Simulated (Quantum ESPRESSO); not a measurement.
# Calculated records

```
! title: KF (Carobbiite): zone-centre phonons
! method: DFT LDA, scalar-relativistic, plane waves, PseudoDojo norm-conserving pseudopotentials
! program: Quantum ESPRESSO 7.5
! settings of one run: cutoff 92 Ry, 8×8×8 k-mesh, fixed occupations, response threshold 1.00e-18, field response on, q point (0, 0, 0)
! notes: These are harmonic frequencies at zero temperature: anharmonic shifts and linewidths and thermal expansion are left out.
! space group after relaxation: Fm-3m
! volume per atom: 17.2 Å³
! gap on the k-mesh: 6.40 eV
! highest optical zone-centre mode (no LO-TO term): 211 cm⁻¹
! highest mode moved by the LO-TO term: 339.7 cm⁻¹
! mean high-frequency dielectric constant: 2.10
! largest Born charge in size (third of the trace): 1.15 e
! mean static dielectric constant: 5.43
! imaginary optical modes at the zone centre (no q mesh in this session): none
CELL_PARAMETERS angstrom
-2.57913 0.00000 2.57913
0.00000 2.57913 2.57913
-2.57913 2.57913 0.00000
ATOMIC_POSITIONS crystal
K 0.00000 0.00000 0.00000
F 0.50000 0.50000 0.50000
```

Wall times in the study that this comes from, which may hold more runs than are used here (LDA, KF, 2 atoms), on shared hosts:

| program | run | k-mesh | cutoff | hardware | runs | wall time |
| --- | --- | --- | --- | --- | --- | --- |
| Quantum ESPRESSO's pw.x | SCF | 6×6×6 | 92 Ry | 4 MPI ranks of Intel Xeon Platinum 8559C (Emerald Rapids) | 1 | 3.1 s |
| Quantum ESPRESSO's pw.x | cell relaxation | 8×8×8 | 110 Ry | 4 MPI ranks of Intel Xeon Platinum 8559C (Emerald Rapids) | 1 | 36 s |
| Quantum ESPRESSO's pw.x | SCF | 8×8×8 | 92 Ry | 4 MPI ranks of Intel Xeon Platinum 8559C (Emerald Rapids) | 5 | 5.3 to 5.9 s each |
| Quantum ESPRESSO's ph.x | phonons by linear response | 8×8×8 | 92 Ry | 4 MPI ranks of Intel Xeon Platinum 8559C (Emerald Rapids) | 5 | 79 to 81 s each |
| Quantum ESPRESSO's dynmat.x | zone-centre modes, IR and Raman | 8×8×8 | 92 Ry | 1 thread of Intel Xeon Platinum 8559C (Emerald Rapids) | 2 | 0.69 to 0.71 s each |

Each time is that of one step. Some steps read the files of earlier runs, which need not all be listed here.

[Host names and launcher messages were left out of these logs when they were recorded.]

[Logs are printed without paths, hosts, clocks, repeated set-up lines and the standing remarks that a program may print on its own settings, such as how far it seeks lower states.]

[Hosts, paths, dates, database ids (printed as entryN), source tags and the programs' standing remarks are cut or masked in the printed files.]
